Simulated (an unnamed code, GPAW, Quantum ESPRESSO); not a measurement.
# Monolayer H-WS2: surface electronic structure

Wanted: the bands by layer, the work function or ionisation potential, and valence spectra of monolayer H-WS2. Spin–orbit coupling is left out of the bands unless a step names it.

What experiments report for this system:
- Band energy, lower spin-split valence band at K against Fermi level: -1.71 eV (spin-resolved ARPES; single-orientation single layer on Au(111), about 45% coverage; 300 K; Energy relative to Fermi level, set by the Au(111) substrate contact; not intrinsic to the freestanding layer). “Spin structure of K valleys in single-layer WS2 on Au(111)”, 2018, arxiv:1807.11235.
- Band energy, valence band maximum at K against Fermi level: -1.7 eV (nano-ARPES; single layer reference; relative to Fermi level, so depends on doping and substrate; literature references cited alongside). “Unidirectional Rashba Spin Splitting in Single Layer WS2(1-x)Se2x alloy”, 2022, arxiv:2212.03248.
- Band energy, valence band maximum (upper band) at K against Fermi level: -1.28 eV (ARPES; singly-oriented epitaxial single layer on Au(111); 300 K; Relative to Fermi level set by Au(111) substrate; 390 meV energy resolution, Gaussian peak position.). “Larger than 80\,% Valley Polarization of Free Carriers in Singly-Oriented Single Layer WS2 on Au(111)”, 2019, arxiv:1907.10553.

Main program and level: unnamed code, Quantum ESPRESSO 7.5 and GPAW 26.7.0; DFT, PBEsol, plane-wave PAW, default files, scalar-relativistic, in the first sound run; inputs show where later runs differ.

### Step 1. The starting structure

It takes space group R3m (No. 160, trigonal). The conventional cell has a = 3.158 Å, b = 3.158 Å, c = 18.490 Å, α = 90.00°, β = 90.00°, γ = 120.00°. W has 6 S at 2.39 to 2.42 Å nearest. Nearest to S lie 3 W at 2.42 Å. S has 3 W at 2.39 Å nearest. Farther neighbours and most contacts between anions are not listed.

### Step 2. The crystal that the slab is cut from

The crystal itself, as given and without relaxation, is the reference for what the surface changes.

Input file input.yaml:

```yaml
crystal:
  lattice:
    - [1.579, 0.9116360751, 6.1633333333]
    - [-1.579, 0.9116360751, 6.1633333333]
    - [0.0, -1.8232721501, 6.1633333333]
  atoms:
    - { symbol: W, position: [0.0, 0.0, 0.0] }
    - { symbol: S, position: [0.581, 0.581, 0.581] }
    - { symbol: S, position: [0.7503, 0.7503, 0.7503] }
kpoints:
  mp_grid: { grid: [8, 8, 8] }
scf:
  occupations: { method: fermi_dirac, width: 0.02 }
  n_extra_bands: 4
hamiltonian:
  xc: pbesol
  pseudopotentials: { kind: paw }
output:
  forces: true
  stress: true
```

Command:

```bash
$ dft run input.yaml --threads 8 --pin off --max-ram 14336MiB --backend cpu --events-out ev --progress --plain --runs-dir out
```

Numbers of over 12 decimals in the logs are rounded to 6 here.

What it wrote:

```text
basis.fft_grid_basis auto: the FFT boxes are laid along the combinations [[1, 0, -1], [0, 1, -1], [0, 0, 1]] of the cell's own vectors, 3.158, 3.158 and 6.427 Å long. The dense box has 24×24×45 points. Along the cell's own vectors, as sized, it would have 45×45×45, 3.52 times as many. Of the 6 symmetry operations that the crystal satisfies within crystal.symmetry.tolerance (time reversal apart; of a slab, those that  [...]
scf.n_extra_bands = 4 over 13 filled bands (N_el = 26.0): the run solves 17 bands
Engine: dft, aarch64-unknown-linux-gnu
Pseudopotentials: kind: paw
Pseudopotential: W, paw, valence charge 14, recommended cutoff 420 eV (normal), W.paw
Pseudopotential: S, paw, valence charge 6, recommended cutoff 420 eV (normal), S.paw
Functional definition: PBEsol
  exchange = pbesol_x
  correlation = pbesol_c
Crystal: 3 atoms, lattice volume = 53.232 Å³
Basis set: ecut = 420 eV, 1011 PW (Γ), FFT grids on a1−a3, a2−a3, a3, exchange–correlation on 48×48×90 points (8 copies of the dense FFT grid, shifted against one another)
Bands: 17, of which v1, the nominal top of the filled ones, is band 13 counted from 1 (12 counted from 0)
Symmetry: 6 space group operations
Space group: R3m (ITA 160), of the structure as read, at distance tolerance 3.8e-5 Å
k-points: 65 of 512 (time reversal used)
Non-local potential: W, projectors of the file, l = 0: 3, l = 1: 2, l = 2: 2, l = 3: 1
Non-local potential: S, projectors of the file, l = 0: 2, l = 1: 2, l = 2: 2
PAW form: soft (Blöchl's): semilocal exchange-correlation on the pseudo side does not see the compensation charge
PAW frozen core: W, regenerated for the run's functional, and the local potential with it (the file was generated under x = pbe(κ = 0.804, μ = 0.219515), c = pbe(β = 0.066725))
PAW frozen core: S, regenerated for the run's functional, and the local potential with it (the file was generated under x = pbe(κ = 0.804, μ = 0.219515), c = pbe(β = 0.066725))
PAW one-centre angular grid: W, 590 points (default); XC on 64 Gauss nodes
PAW one-centre angular grid: S, 110 points (default); XC on 64 Gauss nodes
Initial density: superposition of atomic densities (neutral atoms: chi_scale 0, normalization atom), corrected by the library's trained network
Initial wavefunctions: pseudopotential atomic-orbital guess
Functional: x = pbesol(κ = 0.804, μ = 0.123457), c = pbesol(β = 0.046)
SCF iter   1: F=—  HF=-12029.071667 eV  |F-HF|=—  |Δ(HF+E_count)|=         —  Δρ=8.30e-3  dr2=5.80e-2  ethr=1.77e-3  ⟨swp⟩=6.0  Hψ=6596  notcnv=0
preconditioner: auto → none  [insulator: Δε(μ)=1.112 eV  Ē_g=8.788 eV  σ=0.020 eV  W_gap=1.00  n_scr=16 (ndim 8)  ℏωp=21.6 eV  f_vac=0.015  D(μ)=0.00/eV (n_scr^D=0)  ε∞_Penn≈7.0]
SCF iter   2: F=—  HF=-12029.090310 eV  |F-HF|=—  |Δ(HF+E_count)|=   1.86e-2  Δρ=9.32e-3  dr2=1.60e-1  ethr=2.23e-4  ⟨swp⟩=3.4  Hψ=2616  notcnv=0  recentre
SCF iter   3: F=—  HF=-12029.064738 eV  |F-HF|=—  |Δ(HF+E_count)|=   2.56e-2  Δρ=3.61e-3  dr2=5.85e-3  ethr=2.23e-4  ⟨swp⟩=3.0  Hψ=1969  notcnv=0
SCF iter   4: F=—  HF=-12029.065754 eV  |F-HF|=—  |Δ(HF+E_count)|=   1.02e-3  Δρ=1.03e-3  dr2=1.87e-4  ethr=2.25e-5  ⟨swp⟩=2.3  Hψ=1977  notcnv=0
SCF iter   5: F=—  HF=-12029.066000 eV  |F-HF|=—  |Δ(HF+E_count)|=   2.46e-4  Δρ=2.52e-4  dr2=3.72e-5  ethr=7.17e-7  ⟨swp⟩=2.0  Hψ=1590  notcnv=0
SCF iter   6: F=—  HF=-12029.065997 eV  |F-HF|=—  |Δ(HF+E_count)|=   3.12e-6  Δρ=1.19e-4  dr2=1.37e-5  ethr=1.43e-7  ⟨swp⟩=2.0  Hψ=1613  notcnv=0
SCF iter   7: F=—  HF=-12029.065997 eV  |F-HF|=—  |Δ(HF+E_count)|=   1.95e-7  Δρ=4.79e-5  dr2=1.93e-6  ethr=5.26e-8  ⟨swp⟩=1.7  Hψ=1369  notcnv=0
SCF iter   8: F=-12029.065997 eV  HF=-12029.065997 eV  |F-HF|=8.07e-9  |Δ(HF+E_count)|=   2.03e-7  Δρ=9.47e-6  dr2=4.75e-8  ethr=3.85e-10  ⟨swp⟩=4.2  Hψ=4969  notcnv=0
SCF 1 converged in 8 iterations: F = -12029.065997 eV  dr2 = 4.75e-8
  greatest PAW one-centre occupation: 1.000 electrons in one spin orbital (limit 2), on the W atom at site 0 (counted from 0), in its partial waves of l = 0
SCF converged after 8 iterations
Free energy (F): -12029.065997 eV
Harris-Foulkes:  -12029.065997 eV  (|F-HF|=8.07e-9)
Internal energy: -12029.065997 eV  (E = F + TS)
E sigma→0 (E₀):  -12029.065997 eV
Fermi energy:    12.190336 eV
--- Per-component energies (eV) ---
  E_band       = -189.025363
  E_kinetic    = 666.616097
  E_local      = -1759.401853  (includes V_loc(G=0)·N_el)
  E_nonlocal   = 60.346277
  E_hartree    = 697.892550
  E_xc         = -458.678435
  E_vxc        = -414.970355  (∫ρ·V_xc dr)
  E_paw        = -9604.506800  (= ΣΔE_a)
  E_vpaw       = -137.399995  (= ΣTr[D̂ρ^β])
  E_aug_tail   = -0.000066  (compensation charges beyond the density's cutoff)
  E_ewald      = -1631.679458
  E_core_change = 0.345691  (= ΣΔE_core)
  E_smearing   = -0.000000  (= −TS)
  E_closure    = -0.000000  (closes the sum)
  Σ components = -12029.065997   (vs F -12029.065997, Δ=0.00e0)
--- Forces (eV/Å), atoms counted from 1 ---
  atom   1  W      0.00000000    -0.00000000    -0.59957943
  atom   2  S      0.00000000     0.00000000     0.36845456
  atom   3  S      0.00000000     0.00000000     0.23128213
  max |Σ_I F_I| component: 1.57e-4 eV/Å
--- Stress (GPa, compression-positive) ---
       -0.971540       0.000000      -0.000000
        0.000000      -0.971540       0.000000
        0.000000       0.000000       0.067178
  P = ⅓ Tr σ = -0.6253 GPa (-6.253 kbar)
```

Run time: 0.91 s. Hardware: 8 threads of Arm Neoverse V2, shared host; peak memory 0.42 GiB.

The column dr2 measures how far the density is from self-consistency, as an energy; F and HF (Harris–Foulkes) agree once it is small.

Numbers from this step:

```
free energy         : -12029.0660 eV
Fermi energy        : 12.19 eV
gap by band count   : 1.121 eV
symmetry operations : 6
pressure            : -0.6253 GPa
```

Forces of up to 0.60 eV/Å remain, so this geometry is not at rest at this level.

### Step 3. Relaxation

System of this step: WS2. The cell holds 3 atoms: 2 S and 1 W. Its edges and angles: a = 3.158 Å, b = 3.158 Å, c = 18.130 Å, α = 90.0°, β = 90.0°, γ = 120.0°. It derives from WS2. How the cell was made: sheets cut from a layered crystal; 1 sheet. Regions: L1, 1 atom (1 S); L2, 1 atom (1 W); L3, 1 atom (1 S). Vacuum lies along c.

Levels and vacuum steps follow bond lengths, so the atoms are relaxed first. A dispersion term is on.

Input file input.yaml:

```yaml
crystal:
  lattice:
    - [3.158, 0.0, 0.0]
    - [-1.579, 2.734908225, 0.0]
    - [0.0, 0.0, 18.130357]
  atoms:
    - { symbol: S, position: [0.0, 0.0, 0.586329161] }
    - { symbol: W, position: [0.666666667, 0.333333333, 0.498963166] }
    - { symbol: S, position: [0.0, 0.0, 0.413670839] }
kpoints:
  mp_grid: { grid: [12, 12, 1] }
scf:
  occupations: { method: fermi_dirac, width: 0.02 }
  n_extra_bands: 8
hamiltonian:
  xc: pbesol
  pseudopotentials: { kind: paw }
  dispersion: d3bj
output:
  forces: true
  write_potential: true
  volumetric_format: []
relax:
  f_tol: 0.03
  max_steps: 45
  cell: { fix: [c, alpha, beta] }
```

What it wrote:

```text
[...]
Crystal: 3 atoms, lattice volume = 156.589 Å³
Basis set: ecut = 420 eV, 3025 PW (Γ), exchange–correlation on 48×48×250 points (8 copies of the dense FFT grid, shifted against one another)
Bands: 21, of which v1, the nominal top of the filled ones, is band 13 counted from 1 (12 counted from 0)
Symmetry: 6 space group operations
[...]
k-points: 19 of 144 (time reversal used)
[...]
SCF iter   1: F=—  HF=-12029.800042 eV  |F-HF|=—  |Δ(HF+E_count)|=         —  Δρ=5.49e-3  dr2=1.10e-1  ethr=1.77e-3  ⟨swp⟩=9.3  Hψ=2774  notcnv=0
[...]
SCF iter   9: F=-12029.789937 eV  HF=-12029.789937 eV  |F-HF|=1.56e-9  |Δ(HF+E_count)|=   7.84e-8  Δρ=2.10e-6  dr2=9.13e-9  ethr=3.85e-10  ⟨swp⟩=12.4  Hψ=2823  notcnv=0
SCF 1 converged in 9 iterations: F = -12029.789937 eV  dr2 = 9.13e-9
[...]
relax step   1: F+E_penalty+E_count = -12029.78993700 eV  Δ(F+E_penalty+E_count) = +0.000e0 eV  max|allowed force component| = 6.211e-1 eV/Å  Δτ_max = 0.0000 Å  P = -0.931 GPa  Ω = 156.589 Å³  fix = [c, alpha, beta]  reactions: c -0.349 GPa  (9 SCF iters, dr2 threshold 1.00e-7 eV, accepted)
Crystal: 3 atoms, lattice volume = 150.644 Å³
Basis set: ecut = 420 eV, 2953 PW (Γ), exchange–correlation on 48×48×250 points (8 copies of the dense FFT grid, shifted against one another)
[...]
iter 1 solved again at ethr=7.01e-5 eV; its pass at ethr=3.10e-3 eV (dr2=1.82e-2 eV) is discarded
[...]
SCF iter   8: F=-12029.800199 eV  HF=-12029.800199 eV  |F-HF|=5.27e-9  |Δ(HF+E_count)|=   3.28e-8  Δρ=3.59e-6  dr2=1.51e-8  ethr=1.15e-9  ⟨swp⟩=12.5  Hψ=2840  notcnv=0
SCF 2 converged in 8 iterations: F = -12029.800199 eV  dr2 = 1.51e-8
relax step   2: F+E_penalty+E_count = -12029.80019934 eV  Δ(F+E_penalty+E_count) = -1.026e-2 eV  max|allowed force component| = 2.240e-1 eV/Å  Δτ_max = 0.0313 Å  P = +0.361 GPa  Ω = 150.644 Å³  energy of the carried Pulay correction = +3.276e-4 eV  fix = [c, alpha, beta]  reactions: c -0.428 GPa  (8 SCF iters, dr2 threshold 3.00e-7 eV, accepted)
Crystal: 3 atoms, lattice volume = 153.250 Å³
Basis set: ecut = 420 eV, 2989 PW (Γ), exchange–correlation on 48×48×250 points (8 copies of the dense FFT grid, shifted against one another)
[...]
SCF iter   7: F=-12029.808499 eV  HF=-12029.808499 eV  |F-HF|=5.35e-8  |Δ(HF+E_count)|=   2.39e-7  Δρ=8.46e-6  dr2=9.88e-8  ethr=1.15e-9  ⟨swp⟩=10.8  Hψ=3056  notcnv=0
SCF 3 converged in 7 iterations: F = -12029.808499 eV  dr2 = 9.88e-8
relax step   3: F+E_penalty+E_count = -12029.80849914 eV  Δ(F+E_penalty+E_count) = -8.300e-3 eV  max|allowed force component| = 2.013e-2 eV/Å  Δτ_max = 0.0179 Å  P = -0.028 GPa  Ω = 153.250 Å³  energy of the carried Pulay correction = +1.824e-4 eV  fix = [c, alpha, beta]  reactions: c -0.029 GPa  (7 SCF iters, dr2 threshold 3.00e-7 eV, accepted)
[...]
SCF iter   1: F=—  HF=-12029.808441 eV  |F-HF|=—  |Δ(HF+E_count)|=         —  Δρ=2.34e-5  dr2=2.26e-7  ethr=9.71e-7  ⟨swp⟩=4.4  Hψ=4159  notcnv=0
eigensolver tolerance schedule: the retry pair's looser diagonalisation over-reported the residual by 1113.54 of it (diagonalisation noise at 0.54 of the residual, at the tolerance the schedule requests for it); recorded, not acted on — ethr = c·dr2/N_el stays at c = 1.0e-1
[...]
SCF iter   2: F=—  HF=-12029.808320 eV  |F-HF|=—  |Δ(HF+E_count)|=   1.21e-4  Δρ=1.24e-5  dr2=3.30e-7  ethr=8.71e-10  ⟨swp⟩=3.4  Hψ=822  notcnv=0
[...]
SCF iter   8: F=-12029.808320 eV  HF=-12029.808320 eV  |F-HF|=1.09e-11  |Δ(HF+E_count)|=  1.82e-12  Δρ=4.26e-8  dr2=6.32e-12  ethr=1.00e-12  ⟨swp⟩=8.2  Hψ=1942  notcnv=0
SCF 4 converged in 8 iterations: F = -12029.808320 eV  dr2 = 6.32e-12
relax step   4: F+E_penalty+E_count = -12029.80832009 eV  Δ(F+E_penalty+E_count) = +1.790e-4 eV  max|allowed force component| = 2.007e-2 eV/Å  Δτ_max = 0.0000 Å  P = -0.028 GPa  Ω = 153.250 Å³  fix = [c, alpha, beta]  reactions: c -0.029 GPa  stress off target by 2.79e-2 GPa on what of the cell is left free  SCF on the basis re-selected at this cell (its energy is not comparable with the rows above)  (8 SCF iters)
basis re-selected at this cell: Δ(F+E_penalty+E_count) = +1.790e-4 eV, ΔP = -0.000 GPa vs the last step (what re-selecting the basis moved, of the pressure what is left beyond the Pulay correction that the steps carried, after the strain that the cell walked since its last selection, with what the two solves' SCF thresholds leave and, on support functions, any second-order correction that the steps lacked; it is no m [...]
SCF converged after 8 iterations
Free energy (F): -12029.808320 eV
[...]
Internal energy: -12029.808320 eV  (E = F + TS)
E sigma→0 (E₀):  -12029.808320 eV
Fermi energy:    1.067397 eV
[...]
--- Forces (eV/Å), atoms counted from 1 ---
  atom   1  S      0.00000000    -0.00000000    -0.01523379
  atom   2  W      0.00000000     0.00000000     0.02006977
  atom   3  S     -0.00000000    -0.00000000    -0.00483602
  max |Σ_I F_I| component: 4.24e-8 eV/Å
--- Stress (GPa, compression-positive) ---
       -0.027870       0.000000       0.000000
       -0.000000      -0.027870       0.000000
       -0.000000       0.000000      -0.028763
  P = ⅓ Tr σ = -0.0282 GPa (-0.282 kbar)
--- Band table (eV; the first three rows and the last of 19) ---
  k-point 0: bands = [... 9 lower, -2.1795, -1.4359, -1.4359, -0.1288, 3.1279, 3.1279, 3.2870, 3.2870, ... 4 higher]
  k-point 1: bands = [... 9 lower, -2.5453, -1.6308, -1.2880, -0.1693, 2.9557, 3.0137, 3.1736, 3.3551, ... 4 higher]
  k-point 2: bands = [... 9 lower, -2.2774, -2.0819, -1.3210, -0.3951, 2.4606, 2.9320, 3.0142, 3.8686, ... 4 higher]
  k-point 18: bands = [... 9 lower, -3.8262, -3.2751, -2.3719, 0.0838, 2.1178, 3.3375, 4.2837, 5.9626, ... 4 higher]
--- Relaxed structure (3 steps of the walk, 3 accepted, 1 SCFs on fresh bases) ---
  F+E_penalty+E_count = -12029.80832009 eV   max|allowed force component| = 2.007e-2 eV/Å   (the final SCF, on the basis selected at the relaxed cell)
  cell:  # Å, volume = 153.2504 Å³
    - [3.124153, 0, 0]
    - [-1.562077, 2.705596, 0]
    - [0, 0, 18.130357]
  atoms:
    - { symbol: S, position: [-1.2306051131319335e-17, -2.4671622759395387e-17, 0.586399] }
    - { symbol: W, position: [0.666667, 0.333333, 0.499633] }
[...]
```

The job ended after 3.1 s (8 threads; peak memory 0.53 GiB).

Relaxation path:

| step | energy less that of the first step (eV) | largest force component (eV/Å) | pressure (GPa) | volume (Å³) |
| --- | --- | --- | --- | --- |
| 1 | 0.0000 | 0.6211 | -0.93 | 156.59 |
| 2 | -0.0103 | 0.2240 | 0.36 | 150.64 |
| 3 | -0.0186 | 0.0201 | -0.03 | 153.25 |
| 4* | -0.0184 | 0.0201 | -0.03 | 153.25 |

Relaxation steps marked * repeat the geometry before them on a plane-wave basis chosen anew for their cell, so energy and pressure can jump there.

Forces are held to the 6 operations that the run works with; a distortion that breaks them can't arise in this run.

| cell as run | before | after | change |
| --- | --- | --- | --- |
| a (Å) | 3.158 | 3.124 | -1.1 % |
| b (Å) | 3.158 | 3.124 | -1.1 % |

The atoms that moved most (Å, along periodic axes as changes of fractional coordinates times the final cell, across vacuum about the mean position):

| atom | dx | dy | dz | length |
| --- | --- | --- | --- | --- |
| S3 | 0.000 | 0.000 | -0.013 | 0.013 |
| W2 | 0.000 | 0.000 | 0.012 | 0.012 |

Final coordinates:

```cif
data_structure
_symmetry_space_group_name_H-M 'P 1'
_symmetry_Int_Tables_number 1
_cell_length_a 3.1242
_cell_length_b 3.1242
_cell_length_c 18.1304
_cell_angle_alpha 90.000
_cell_angle_beta 90.000
_cell_angle_gamma 120.000
_cell_volume 153.25
loop_
_atom_site_label
_atom_site_type_symbol
_atom_site_fract_x
_atom_site_fract_y
_atom_site_fract_z
_atom_site_occupancy
S1 S 0.00000 0.00000 0.58640 1
W2 W 0.66667 0.33333 0.49963 1
S3 S 0.00000 0.00000 0.41293 1
```

This step gave:

- free energy: -12029.8083 eV
- Fermi energy: 1.067 eV
- pressure: -0.02817 GPa
- gap on the k-mesh: 1.990 eV
- ionisation potential, upper face: 5.713 eV
- upper vacuum level less the lowest empty level (Kohn–Sham affinity): 3.723 eV
- ionisation potential, lower face: 5.713 eV

The relaxation ends with a largest force component of 0.020 eV/Å.

(Continued in part 2 of 7.)

[Logs are printed without paths, hosts, clocks, repeated set-up lines and the standing remarks that a program may print on its own settings, such as how far it seeks lower states.]

[Hosts, paths, dates, database ids (printed as entryN), source tags and the programs' standing remarks are cut or masked in the printed files.]

[Maps of the electrostatic potential energy from the unnamed code leave out the sawtooth potential of an applied field or a dipole correction, so their vacuum need not be flat; work functions include it.]
